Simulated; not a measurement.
# TiAl2: spectral function in the small cell's zone

How much of the parent's band structure survives the superstructure in TiAl2?

Program: an electronic-structure code. Level of theory: DFT, r2SCAN, plane-wave PAW, default files, scalar-relativistic. Results are calculated unless marked as measured.

### Step 1. Starting point

The structure is tetragonal, space group I4_1/amd (No. 141). The conventional cell has a = 3.949 Å, b = 3.949 Å, c = 24.153 Å, α = 90.00°, β = 90.00°, γ = 90.00°. Nearest to Ti lie 10 Al at 2.73 to 2.86 Å and 2 Ti at 3.01 Å. Nearest to Al lie 6 Al at 2.72 to 2.87 Å and 6 Ti at 2.80 to 2.86 Å. Al has 4 Ti at 2.73 Å and 8 Al at 2.79 to 2.87 Å nearest. Farther neighbours are not listed.

Structure file:

```cif
data_structure
_symmetry_space_group_name_H-M 'I4_1/amd:1'
_symmetry_Int_Tables_number 141
_cell_length_a 3.9487
_cell_length_b 3.9487
_cell_length_c 24.1530
_cell_angle_alpha 90.000
_cell_angle_beta 90.000
_cell_angle_gamma 90.000
_cell_volume 376.60
loop_
_atom_site_label
_atom_site_type_symbol
_atom_site_symmetry_multiplicity
_atom_site_Wyckoff_symbol
_atom_site_fract_x
_atom_site_fract_y
_atom_site_fract_z
_atom_site_occupancy
Ti1 Ti 8 e 0.00000 0.00000 0.07800 1
Al1 Al 8 e 0.50000 0.50000 0.08638 1
Al2 Al 8 e 0.50000 0.00000 0.00003 1
```

### Step 2. Effective bands

The supercell folds the bands of 12 small cells together. Projecting each state on the small cell's wave vectors undoes that and gives the initial-state part of what angle-resolved photoemission maps, without matrix elements.

Contents of input.yaml:

```yaml
crystal:
  lattice:
    - [-1.9743548365, 1.9743548365, 12.0765160558]
    - [1.9743548365, -1.9743548365, 12.0765160558]
    - [1.9743548365, 1.9743548365, -12.0765160558]
  atoms:
    - { symbol: Ti, position: [0.07799752, 0.07799752, 0.0] }
    - { symbol: Ti, position: [0.82799752, 0.32799752, 0.5] }
    - { symbol: Ti, position: [0.92200248, 0.92200248, 0.0] }
    - { symbol: Ti, position: [0.67200248, 0.17200248, 0.5] }
    - { symbol: Al, position: [0.58638051, 0.58638051, 0.0] }
    - { symbol: Al, position: [3.366e-05, 0.50003366, 0.5] }
    - { symbol: Al, position: [0.49996634, 0.99996634, 0.5] }
    - { symbol: Al, position: [0.16361949, 0.66361949, 0.5] }
    - { symbol: Al, position: [0.33638051, 0.83638051, 0.5] }
    - { symbol: Al, position: [0.74996634, 0.74996634, 0.0] }
    - { symbol: Al, position: [0.25003366, 0.25003366, 0.0] }
    - { symbol: Al, position: [0.41361949, 0.41361949, 0.0] }
kpoints:
  mp_grid: { grid: [12, 12, 12] }
  band_path:
    path:
      - [[0.0, 0.0, 0.0], [0.0, 0.0, 0.5], [0.25, 0.25, 0.25], [0.0, 0.5, 0.0], [0.0, 0.0, 0.0], [0.5, 0.5, -0.5], [0.256682, 0.743318, -0.256682]]
      - [[-0.256682, 0.256682, 0.256682], [0.0, 0.0, 0.0]]
      - [[0.0, 0.0, 0.5], [-0.013364, 0.013364, 0.5]]
      - [[0.5, 0.5, -0.013364], [0.5, 0.5, -0.5]]
    npoints: 5
scf:
  occupations: { method: fermi_dirac, width: 0.05 }
  n_extra_bands: 14
hamiltonian:
  xc: r2scan
  pseudopotentials: { kind: paw }
output:
  forces: true
  stress: true
  dos:
    projected: true
    de: 0.05
    e_range: [-30, 12]
    nscf_kmesh: { grid: [18, 18, 18] }
  fatbands: true
  eigenstates:
    kpoints:
      - [0.0, 0.0, 0.0]
      - [0.04139825, -0.04139825, 0.04139825]
      - [0.0827965, -0.0827965, 0.0827965]
      - [0.12419475, -0.12419475, 0.12419475]
      - [0.165593, -0.165593, 0.165593]
      - [0.20699125, -0.20699125, 0.20699125]
      # [... 46 more points ...]
      - [0.41398233, -0.41398233, -0.42042433]
      - [0.45538067, -0.45538067, -0.46182267]
    e_range: [-9.0, 4.0]
    unfold: { supercell_matrix: [[4, 2, -3], [2, 4, -3], [-3, -3, 4]] }
  write_density: true
  write_potential: true
  elf: true
  volumetric_format: npy
```

Command:

```bash
$ dft run input.yaml --threads 2 --pin off --max-ram 6144MiB --backend cpu --events-out ev --progress --plain --runs-dir out
```

Numbers of over 12 decimals in the logs are rounded to 6 here.

Log:

```text
basis.fft_grid_basis auto: the FFT boxes are laid along the combinations [[1, -1, 0], [0, 1, 0], [1, 0, 1]] of the cell's own vectors, 5.584, 12.395 and 3.949 Å long. The dense box has 45×96×30 points. Along the cell's own vectors, as sized, it would have 96×96×96, 6.83 times as many. Of the 16 symmetry operations that the crystal satisfies within crystal.symmetry.tolerance (time reversal apart; of a slab, those that [...]
scf.n_extra_bands = 14 over 36 filled bands (N_el = 72.0): the run solves 50 bands
Engine: dft, aarch64-unknown-linux-gnu
Pseudopotentials: kind: paw
Pseudopotential: Ti, paw, valence charge 12, recommended cutoff 500 eV (meta_gga), Ti.paw
Pseudopotential: Al, paw, valence charge 3, recommended cutoff 500 eV (meta_gga), Al.paw
Functional definition: r2SCAN
  parameter k0 = 0.174
  parameter k1 = 0.065
  parameter a1 = 4.9479
  exchange = r2scan_x(k0 = k0, k1 = k1, a1 = a1)
  correlation = r2scan_c
Crystal: 12 atoms, lattice volume = 188.301 Å³
Basis set: ecut = 500 eV, 4773 PW (Γ), FFT grids on a1−a2, a2, a1+a3, exchange–correlation on 180×384×120 points (64 copies of the dense FFT grid, shifted against one another)
Bands: 50, of which v1, the nominal top of the filled ones, is band 36 counted from 1 (35 counted from 0)
Symmetry: 16 space group operations
Space group: I41/amd (ITA 141), of the structure as read, at distance tolerance 5.7e-5 Å
k-points: 163 of 1728
Non-local potential: Ti, projectors of the file, l = 0: 3, l = 1: 2, l = 2: 3, l = 3: 1
Non-local potential: Al, projectors of the file, l = 0: 2, l = 1: 2, l = 2: 1
PAW form: soft (Blöchl's): semilocal exchange-correlation on the pseudo side does not see the compensation charge
PAW frozen core: Ti, regenerated for the run's functional (the file was generated under x = pbe(κ = 0.804, μ = 0.219515), c = pbe(β = 0.066725))
PAW frozen core: Al, regenerated for the run's functional (the file was generated under x = pbe(κ = 0.804, μ = 0.219515), c = pbe(β = 0.066725))
PAW one-centre angular grid: Ti, 590 points (default); XC on 160 Gauss nodes
PAW one-centre angular grid: Al, 302 points (default); XC on 160 Gauss nodes
Initial density: superposition of atomic densities (neutral atoms: chi_scale 0, normalization atom), corrected by the library's trained network
Initial wavefunctions: pseudopotential atomic-orbital guess
Functional: x = r2scan, c = r2scan; τ floored in thin density (d = 2e-4 eV/Å³)
SCF iter   1: F=—  HF=-14346.351043 eV  |F-HF|=—  |Δ(HF+E_count)|=         —  Δρ=1.13e-2  dr2=2.70e-1  dr2_τ=9.36e-2  ethr=1.77e-3  ⟨swp⟩=7.7  Hψ=38699  notcnv=0  defer=81
preconditioner: auto → Kerker (q_TF=auto, 2.324 Å⁻¹)  [metal: Δε(μ)=0.008 eV  Ē_g=5.462 eV  σ=0.050 eV  W_gap=0.04  n_scr=44 (ndim 8)  ℏωp=17.1 eV  f_vac=0.000  D(μ)=3.81/eV (n_scr^D=22)]
SCF iter   2: F=—  HF=-14346.499810 eV  |F-HF|=—  |Δ(HF+E_count)|=   1.49e-1  Δρ=3.39e-3  dr2=2.59e-2  dr2_τ=5.63e-3  ethr=3.75e-4  ⟨swp⟩=3.0  Hψ=18267  notcnv=0  defer=308
SCF iter   3: F=—  HF=-14346.500070 eV  |F-HF|=—  |Δ(HF+E_count)|=   2.60e-4  Δρ=2.01e-3  dr2=7.56e-3  dr2_τ=2.43e-4  ethr=3.60e-5  ⟨swp⟩=2.0  Hψ=11075  notcnv=0  defer=308
SCF iter   4: F=—  HF=-14346.500235 eV  |F-HF|=—  |Δ(HF+E_count)|=   1.66e-4  Δρ=2.38e-4  dr2=9.71e-5  dr2_τ=5.10e-6  ethr=1.05e-5  ⟨swp⟩=2.5  Hψ=12106  notcnv=0  defer=308
SCF iter   5: F=—  HF=-14346.500208 eV  |F-HF|=—  |Δ(HF+E_count)|=   2.70e-5  Δρ=5.64e-5  dr2=6.83e-6  dr2_τ=3.39e-7  ethr=1.35e-7  ⟨swp⟩=2.8  Hψ=12310  notcnv=0  defer=308
SCF iter   6: F=—  HF=-14346.500207 eV  |F-HF|=—  |Δ(HF+E_count)|=   1.89e-6  Δρ=1.10e-5  dr2=2.80e-7  dr2_τ=1.35e-8  ethr=9.49e-9  ⟨swp⟩=2.2  Hψ=10619  notcnv=0  defer=308
SCF iter   7: F=-14346.500207 eV  HF=-14346.500207 eV  |F-HF|=1.11e-8  |Δ(HF+E_count)|=   6.94e-8  Δρ=3.17e-6  dr2=2.36e-8  dr2_τ=8.18e-10  ethr=1.39e-10  ⟨swp⟩=14.6  Hψ=47378  notcnv=0
SCF 1 converged in 7 iterations: F = -14346.500207 eV  dr2 = 2.36e-8
  greatest PAW one-centre occupation: 1.001 electrons in one spin orbital (limit 2), on the Ti atom at site 2 (counted from 0), in its partial waves of l = 1
NSCF: frozen V_eff on 49 k-points
NSCF: frozen V_eff on 480 k-points
[...]
SCF converged after 7 iterations
Free energy (F): -14346.500207 eV
Harris-Foulkes:  -14346.500207 eV  (|F-HF|=1.11e-8)
Internal energy: -14346.466697 eV  (E = F + TS)
E sigma→0 (E₀):  -14346.483452 eV
Entropy (-TS):   -0.033510 eV (-2.792 meV/atom)
Fermi energy:    10.535298 eV
--- Per-component energies (eV) ---
  E_band       = -689.086589
  E_kinetic    = 1285.922357
  E_local      = -4634.748757  (includes V_loc(G=0)·N_el)
  E_nonlocal   = 111.484438
  E_hartree    = 2020.954259
  E_xc         = -670.814054
  E_vxc        = -787.088701  (∫ρ·V_xc dr)
  E_paw        = -8015.768288  (= ΣΔE_a)
  E_vpaw       = -752.658479  (= ΣTr[D̂ρ^β])
  E_aug_tail   = 0.000375  (compensation charges beyond the density's cutoff)
  E_vtau       = 46.096294  (kinetic-family band-sum trace: ∫τ·v_τ [+ j·A + Jᵃ·Aᵃ] dr)
  E_ewald      = -4442.002333
  E_core_change = -1.494693  (= ΣΔE_core)
  E_smearing   = -0.033510  (= −TS)
  E_closure    = -0.000000  (closes the sum)
  Σ components = -14346.500207   (vs F -14346.500207, Δ=0.00e0)
--- Forces (eV/Å), atoms counted from 1 ---
  atom   1  Ti     0.00000000     0.00000000     0.00356759
  atom   2  Ti     0.00000000     0.00000000     0.00356759
  atom   3  Ti    -0.00000000    -0.00000000    -0.00356759
  atom   4  Ti    -0.00000000    -0.00000000    -0.00356759
  atom   5  Al     0.00000000     0.00000000    -0.01424578
  atom   6  Al    -0.00000000     0.00000000    -0.00883203
  atom   7  Al    -0.00000000     0.00000000     0.00883203
  atom   8  Al    -0.00000000    -0.00000000     0.01424578
  atom   9  Al     0.00000000    -0.00000000    -0.01424578
  atom  10  Al     0.00000000     0.00000000     0.00883203
  atom  11  Al     0.00000000     0.00000000    -0.00883203
  atom  12  Al    -0.00000000    -0.00000000     0.01424578
  max |Σ_I F_I| component: 5.20e-18 eV/Å
--- Stress (GPa, compression-positive) ---
        0.118425       0.000000      -0.000000
        0.000000       0.118425       0.000000
       -0.000000       0.000000       0.088635
  P = ⅓ Tr σ = 0.1085 GPa (1.085 kbar)
--- Band table (eV; the first three rows and the last of 163) ---
  k-point 0: bands = [... 32 lower, 9.7302, 9.7705, 9.7705, 10.0077, 10.7274, 10.8790, 11.1585, 11.1585, ... 10 higher]
  k-point 1: bands = [... 32 lower, 9.7248, 9.7961, 9.9016, 10.4163, 10.5026, 10.7990, 11.3155, 11.3183, ... 10 higher]
  k-point 2: bands = [... 32 lower, 9.4935, 9.7011, 10.2007, 10.6368, 10.7647, 10.8957, 11.4133, 11.4523, ... 10 higher]
  k-point 162: bands = [... 32 lower, 9.7291, 9.7291, 9.7717, 9.7717, 10.7944, 10.7944, 11.3390, 11.3390, ... 10 higher]
```

Wall time 7.4 min (2 threads of Arm Neoverse V1, shared host); peak memory 3.4 GiB.

In the SCF lines HF is the Harris–Foulkes energy and dr2 the Hartree energy of the density residual, in eV; the loop may stop once dr2 is under the threshold and the program's other checks hold. Hψ counts applications of the Hamiltonian.

Numbers from this step:

| Item | Value |
| --- | --- |
| free energy | -14346.5002 eV |
| energy at zero smearing | -14346.4835 eV |
| smearing term TS | 0.03351 eV |
| Fermi energy | 10.54 eV |
| symmetry operations | 16 |
| pressure | 0.1085 GPa |
| zero of energy | Fermi level |
| share of occupied states in no projected shell | 0.0124 of the occupied states in the window |
| DOS at the Fermi level | 3.716 states/eV/cell |

A(k,E), total over k along the path and E. Zero: Fermi level.

Values in eV⁻¹, 12 rows by 16 columns, each cell a mean:
```
0.09 0.18 0.30 0.13 0.33 0.27 0.23 0.38 0.09 0.13 0.39 0.26 0.39 0.48 0.52 0.17
0.30 0.39 0.24 0.41 0.34 0.35 0.79 0.50 0.35 0.34 0.30 0.43 0.42 0.58 0.61 0.53
0.28 0.35 0.70 0.35 0.34 0.44 0.16 0.32 0.26 0.23 0.22 0.05 0.07 0.18 0.24 0.23
0.18 0.11 0.23 0.69 0.44 0.35 0.43 0.10 0.19 0.20 0.26 0.17 0.11 0.22 0.23 0.56
0.10 0.13 0.12 0.44 0.88 0.61 0.10 0.07 0.06 0.07 0.11 0.25 0.16 0.42 1.03 0.81
0.04 0.03 0.07 0.44 0.53 0.35 0.05 0.04 0.05 0.05 0.08 0.30 0.43 0.82 0.39 0.49
0.01 0.01 0.06 0.22 0.09 0.27 0.04 0.02 0.03 0.03 0.05 0.39 0.63 0.23 0.09 0.06
0.01 0.02 0.11 0.16 0.04 0.11 0.16 0.06 0.01 0.01 0.02 0.08 0.27 0.07 0.04 0.11
0.01 0.02 0.24 0.02 0.02 0.17 0.21 0.03 0.00 0.01 0.02 0.35 0.29 0.04 0.02 0.01
0.03 0.02 0.24 0.01 0.02 0.03 0.13 0.01 0.03 0.01 0.03 0.22 0.05 0.02 0.01 0.00
0.00 0.08 0.23 0.00 0.01 0.02 0.33 0.01 0.00 0.02 0.19 0.13 0.02 0.04 0.02 0.00
0.00 0.16 0.02 0.01 0.01 0.01 0.13 0.22 0.00 0.00 0.20 0.04 0.01 0.02 0.01 0.01
```
Columns: k along the path (Å⁻¹) from 0 to 7.09 (not evenly spaced); rows upwards: E (eV) from -8.70 to 2.67.

Electronic bands along the path, in eV, zero at the Fermi level; # counts the bands kept:

```tsv
point	#17	#18	#19	#20	#21	#22	#23	#24
Γ	-0.81	-0.77	-0.77	-0.53	0.19	0.34	0.62	0.62
0.40 of the way	-1.16	-0.95	-0.31	0.18	0.22	0.30	0.77	1.07
X	-1.67	-1.67	-0.99	-0.99	-0.75	-0.75	1.28	1.28
0.40 of the way	-1.60	-1.60	-1.07	-1.07	-0.71	-0.71	1.28	1.28
P	-1.43	-1.43	-1.25	-1.25	-0.66	-0.66	1.28	1.28
0.40 of the way	-1.61	-1.21	-0.91	-0.87	-0.41	0.26	1.03	1.11
N	-0.89	-0.45	-0.44	0.53	0.80	1.12	1.23	1.24
0.40 of the way	-1.17	-0.56	-0.12	0.08	0.18	0.52	0.69	0.95
Γ	-0.81	-0.77	-0.77	-0.53	0.19	0.34	0.62	0.62
0.40 of the way	-0.81	-0.77	-0.77	-0.63	0.20	0.32	0.66	0.66
M	-0.81	-0.81	-0.77	-0.77	0.26	0.26	0.80	0.80
0.60 of the way	-1.18	-0.37	-0.14	0.16	0.22	0.23	0.53	0.72
S	-0.85	-0.58	-0.31	0.46	0.80	1.10	1.19	1.24
jump to S0	-0.85	-0.58	-0.31	0.46	0.80	1.10	1.19	1.24
0.40 of the way	-1.16	-0.62	-0.01	0.01	0.17	0.61	0.75	0.97
Γ	-0.81	-0.77	-0.77	-0.53	0.19	0.34	0.62	0.62
jump to X	-1.67	-1.67	-0.99	-0.99	-0.75	-0.75	1.28	1.28
0.40 of the way	-1.67	-1.67	-0.99	-0.99	-0.74	-0.74	1.28	1.28
R	-1.68	-1.68	-1.00	-1.00	-0.73	-0.73	1.28	1.28
jump to G	-1.68	-1.68	-1.00	-1.00	-0.73	-0.73	1.28	1.28
0.60 of the way	-0.96	-0.96	-0.22	-0.22	0.55	0.55	0.94	0.94
M	-0.81	-0.81	-0.77	-0.77	0.26	0.26	0.80	0.80
```

Of the projections kept (Ti s, Ti d, Al s, Al p, not projected), the largest for each band there; the rest of the weight can lie on other orbitals:

```tsv
point	#17	#18	#19	#20	#21	#22	#23	#24
Γ	Ti d 0.51	Ti d 0.51	Ti d 0.51	Ti d 0.51	Ti d 0.95	Ti d 0.96	Ti d 0.56	Ti d 0.56
X	Ti d 0.40	Ti d 0.40	Ti d 0.60	Ti d 0.60	Ti d 0.57	Ti d 0.57	Ti d 0.75	Ti d 0.75
P	Al p 0.49	Al p 0.49	Ti d 0.56	Ti d 0.56	Ti d 0.62	Ti d 0.62	Ti d 0.74	Ti d 0.74
N	Ti d 0.68	Ti d 0.69	Ti d 0.53	Ti d 0.85	Ti d 0.47	Ti d 0.77	Ti d 0.58	Ti d 0.87
Γ	Ti d 0.51	Ti d 0.51	Ti d 0.51	Ti d 0.51	Ti d 0.95	Ti d 0.96	Ti d 0.56	Ti d 0.56
M	Al p 0.52	Al p 0.52	Ti d 0.56	Ti d 0.56	Ti d 0.96	Ti d 0.96	Ti d 0.71	Ti d 0.71
```

Peaks of A(k,E) at the labelled points: for each region the eleven nearest the zero at most, each over 6 % of that point's highest, and the highest may be left out; weight and spread sum the levels within three half widths or 0.3 eV, so near peaks share levels. Peaks of the spectral function, the first 40 of 57 rows:

```tsv
point	weight on	E (eV)	A (1/eV)	weight near the peak	rms spread of levels (eV)
Γ	total	-6.46	0.104	0.035	0.028
Γ	total	-2.56	0.148	0.044	0.016
Γ	total	-1.98	0.186	0.081	0.119
Γ	total	-1.76	0.133	0.087	0.132
Γ	total	-0.8	0.5	0.203	0.118
Γ	total	-0.54	0.24	0.203	0.118
Γ	total	0.62	0.842	0.256	0.07
Γ	total	1	1.102	0.335	0.019
X	total	-4.5	0.318	0.097	0
X	total	-2.36	2.012	0.577	0
X	total	-2.04	1.98	0.577	0.027
X	total	-0.8	2.197	0.804	0.06
X	total	0.26	0.359	0.092	0
X	total	0.98	1.195	0.491	0.093
X	total	1.34	0.476	0.196	0.122
X	total	2.66	0.541	0.164	0.001
U	total	-2.14	2.171	0.817	0.067
U	total	-1.78	1.146	0.6	0.17
U	total	-1.54	0.625	0.445	0.197
U	total	-1.2	0.835	0.313	0.064
U	total	-0.36	1.195	0.395	0.08
U	total	0.4	0.611	0.182	0.04
U	total	0.74	0.6	0.236	0.125
U	total	1	0.38	0.246	0.143
U	total	1.8	0.415	0.178	0.149
U	total	2.62	1.027	0.375	0.092
K	total	-4.74	0.452	0.145	0.02
K	total	-2.7	0.513	0.152	0.068
K	total	-2.1	2.181	0.654	0
K	total	-1.68	1.868	0.543	0.014
K	total	-1.18	0.936	0.268	0.019
K	total	-0.02	1.006	0.339	0.064
K	total	0.4	0.974	0.323	0.052
K	total	1.42	0.311	0.103	0.07
K	total	2.04	0.393	0.158	0.112
K	total	2.36	0.716	0.277	0.126
L	total	-5.32	1.78	0.553	0
L	total	-4.6	0.213	0.046	0
L	total	-3.74	2.102	0.653	0
L	total	-2.88	0.616	0.174	0.001
```

The DOS has structure finer than the step of the table below, so its rows give means over 1 eV, whole bins alone (the curve runs from -12.2 to 2.38 eV). Peaks (eV: height): total -2.5: 8.04, -1.5: 8.51, -0.9: 10.5, 1.8: 17.4; Al 3p -2.5: 4.69, -0.9: 2.80, 1.2: 2.01, 1.8: 2.21; Ti 3d -0.9: 6.98, 0.3: 6.07, 1.7: 13.9; Al 3s -8.6: 0.859, -6.8: 1.08, -5.7: 1.21, -5.3: 1.31; Ti 4s -10.0: 0.344, -7.4: 0.342, -1.6: 0.256, 1.7: 0.684.

* holds the states left over by the projection beside any projected weight of its own. DOS against E, zero at the Fermi level; means over each step; values in states/eV/cell:

```tsv
E (eV)	total	Al 3p	Ti 3d	Al 3s	Ti 4s	Ti 4p*
-11	0.104	0.00925	1.4e-4	0.0523	0.0421	3.8e-4
-10	1.11	0.301	0.00617	0.496	0.300	0.00941
-9	1.62	0.670	0.0315	0.647	0.252	0.0212
-8	1.90	0.884	0.0806	0.682	0.231	0.0282
-7	2.61	1.25	0.174	0.866	0.278	0.0420
-6	3.09	1.45	0.332	1.05	0.197	0.0555
-5	3.17	1.47	0.536	0.956	0.153	0.0520
-4	3.89	2.17	0.732	0.698	0.230	0.0672
-3	5.69	3.34	1.48	0.566	0.194	0.116
-2	7.13	3.41	3.05	0.378	0.148	0.139
-1	7.40	2.24	4.56	0.291	0.139	0.171
0	5.21	1.03	3.72	0.185	0.0982	0.187
1	9.29	1.54	6.75	0.299	0.267	0.434
```

Sums over each group's atoms; a table of it gives point samples, which can step over narrow peaks. The DOS of the group by E, zero at the Fermi level; values in states/eV:

```tsv
E (eV)	Ti1: Ti 3d	Al5: Al 3p	Al6: Al 3p	Al6: Al 3s	Al5: Al 3s	Ti1: Ti 4s
-11	0	0	0	0	0	0
-10	0.00553	0.181	0.152	0.367	0.190	0.334
-9	0.0286	0.223	0.409	0.344	0.261	0.246
-8	0.0750	0.306	0.502	0.237	0.382	0.210
-7	0.169	0.541	0.653	0.311	0.478	0.265
-6	0.345	0.807	0.786	0.550	0.613	0.216
-5	0.590	0.812	0.738	0.513	0.524	0.157
-4	0.688	1.02	1.01	0.337	0.343	0.224
-3	1.37	1.84	1.64	0.299	0.290	0.210
-2	2.73	1.43	1.67	0.181	0.135	0.105
-1	6.06	1.32	1.27	0.132	0.168	0.178
0	2.85	0.363	0.414	0.119	0.0324	0.0753
1	6.45	0.868	0.754	0.125	0.170	0.225
2	9.70	0.725	0.910	0.137	0.165	0.346
```

This run's widths, added to any smearing of the DOS itself: Gaussian 0.6 eV, Lorentzian 0.2 eV. Intensity against binding energy, zero at the Fermi level; values in % of the maximum within 13 eV:

```tsv
binding energy (eV)	21.2 eV	150 eV	1486.7 eV	5414.7 eV
-1.0	2.18	2.21	2.42	1.37
-0.5	6.83	6.80	6.51	3.23
0.0	35.3	34.9	31.2	14.2
0.5	73.5	73.0	65.8	30.0
1.0	99.4	99.3	90.6	41.9
1.5	87.0	88.8	92.9	49.3
2.0	67.4	71.6	85.2	47.7
2.5	54.0	60.5	87.4	54.8
3.0	36.5	42.9	85.4	64.8
3.5	26.1	31.8	83.8	71.9
4.0	20.5	25.5	81.8	74.7
4.5	17.1	21.3	80.2	75.8
5.0	16.5	20.6	91.6	88.6
5.5	15.0	19.5	99.2	98.0
6.0	12.3	16.8	98.0	99.0
6.5	9.55	13.7	88.8	91.7
7.0	8.00	11.9	83.3	87.9
7.5	6.36	9.75	74.0	79.4
8.0	5.12	8.09	66.4	71.6
8.5	4.74	7.76	70.2	76.4
9.0	3.75	6.21	61.8	68.7
9.5	3.06	5.02	55.7	63.6
10.0	2.58	4.08	50.6	59.5
10.5	1.52	2.27	30.1	36.2
11.0	0.486	0.689	7.86	9.37
11.5	-	0.291	2.24	2.52
12.0	-	0.210	1.33	1.44
```

Maxima picked by a test of local sharpness, so broad peaks and shoulders can be missing; peaks within 0.45 eV of a curve's cut are left out. Valence peaks, by row:

```tsv
photon energy (eV)	binding energy (eV)	height (% of the maximum within 13 eV)	main shell	its share (%)
21.2	1.05	100	Ti 3d	97.72
150	1.05	100	Ti 3d	91.99
1487	8.45	70.27	Al 3s	75.22
1487	5.75	100	Al 3s	77.82
1487	2.55	87.52	Al 3s	38.2
1487	1.3	94.01	Ti 3d	50.08
5415	8.5	76.47	Al 3s	73.71
5415	5.85	100	Al 3s	82.72
5415	1.6	49.59	Al 3s	58.02
```

Shapes are the site's partial DOS without matrix elements, which overweights lines from ligand s bands. Table of intensity by emission energy less the core level's binding energy, zero at the Fermi level; read off at these points; values in % of the unpolarised maximum:

```tsv
emission energy less the core level's binding energy (eV)	Ti L-alpha	Al K-beta	Al K-beta, E along x	Al K-beta, E along y	Al K-beta, E along z	Al L2,3
-12.00	0.123	0.928	0.918	0.918	0.947	0.0256
-11.50	0.141	1.29	1.26	1.26	1.33	0.296
-11.00	0.171	2.27	2.18	2.18	2.46	5.36
-10.50	0.238	5.03	4.76	4.76	5.55	24.9
-10.00	0.380	9.63	9.49	9.49	9.90	44.5
-9.50	0.629	14.4	15.1	15.1	12.9	51.1
-9.00	1.05	19.5	20.6	20.6	17.1	58.4
-8.50	1.65	24.1	24.3	24.3	23.7	66.5
-8.00	2.30	26.6	25.0	25.0	29.8	62.5
-7.50	3.27	30.6	28.0	28.0	35.6	67.6
-7.00	4.55	35.2	32.5	32.5	40.5	77.9
-6.50	6.08	38.6	36.6	36.6	42.6	86.3
-6.00	8.49	42.0	41.1	41.1	43.8	97.1
-5.50	11.3	43.9	43.3	43.3	45.3	99.2
-5.00	13.3	45.6	44.7	44.7	47.6	87.5
-4.50	14.9	51.4	50.4	50.4	53.3	69.4
-4.00	18.6	62.0	61.7	61.7	62.5	63.5
-3.50	24.9	74.7	75.2	75.2	73.7	59.7
-3.00	36.5	90.4	91.4	91.4	88.3	51.6
-2.50	54.0	99.9	103	103	92.8	40.6
-2.42	56.8	99.7	104	104	91.4	39.0
-2.00	70.4	90.5	96.7	96.7	78.0	33.9
-1.50	89.9	75.6	79.6	79.6	67.5	32.8
-1.12	99.8	65.2	67.4	67.4	60.7	28.2
-1.00	99.3	61.4	63.4	63.4	57.2	26.6
-0.50	76.4	42.0	43.5	43.5	38.4	19.7
0.00	38.4	21.3	21.4	21.4	19.7	8.98
0.50	10.2	8.17	8.09	8.09	7.64	1.21
1.00	2.85	3.77	3.81	3.81	3.52	0.0494
```

Sums over each group's atoms; left-over states aren't shared out by site. Site centres, by row:

```tsv
group	element	shell	occupied states	centre of occupied part (eV)	centre up to the window's top (eV)
Ti1	Ti	4s	2.198	-6.102	-4.211
Ti1	Ti	3d	12.5	-2.004	-0.06344
Al5	Al	3s	3.396	-5.855	-5.174
Al5	Al	3p	8.992	-3.676	-2.892
Al6	Al	3s	3.385	-5.798	-5.141
Al6	Al	3p	8.756	-4.088	-3.127
```

Table of broadened DOS, unweighted empty DOS by E, zero at the Fermi level; read off at these points:

```tsv
E (eV)	broadened DOS, unweighted empty DOS (states/eV/cell)
-0.93	7.6e-4
-0.82	0.00307
-0.72	0.0109
-0.62	0.0340
-0.53	0.0932
-0.42	0.225
-0.33	0.483
-0.23	0.923
-0.12	1.58
-0.03	2.45
0.07	3.44
0.17	4.46
0.28	5.37
0.38	6.09
0.47	6.62
0.57	7.02
0.68	7.38
0.78	7.81
0.88	8.36
0.97	9.05
1.07	9.82
1.18	10.6
1.27	11.4
1.38	12.1
1.48	12.7
1.57	13.3
1.68	13.6
1.77	13.5
```

(Part 1 of 2 ends here.)

[Logs are printed without paths, hosts, clocks, repeated set-up lines and the standing remarks that a program may print on its own settings, such as how far it seeks lower states.]

[Hosts, paths, dates, database ids (printed as entryN), source tags and the programs' standing remarks are cut or masked in the printed files.]

[Maps of the electrostatic potential energy from the program leave out the sawtooth potential of an applied field or a dipole correction, so their vacuum need not be flat; work functions include it.]
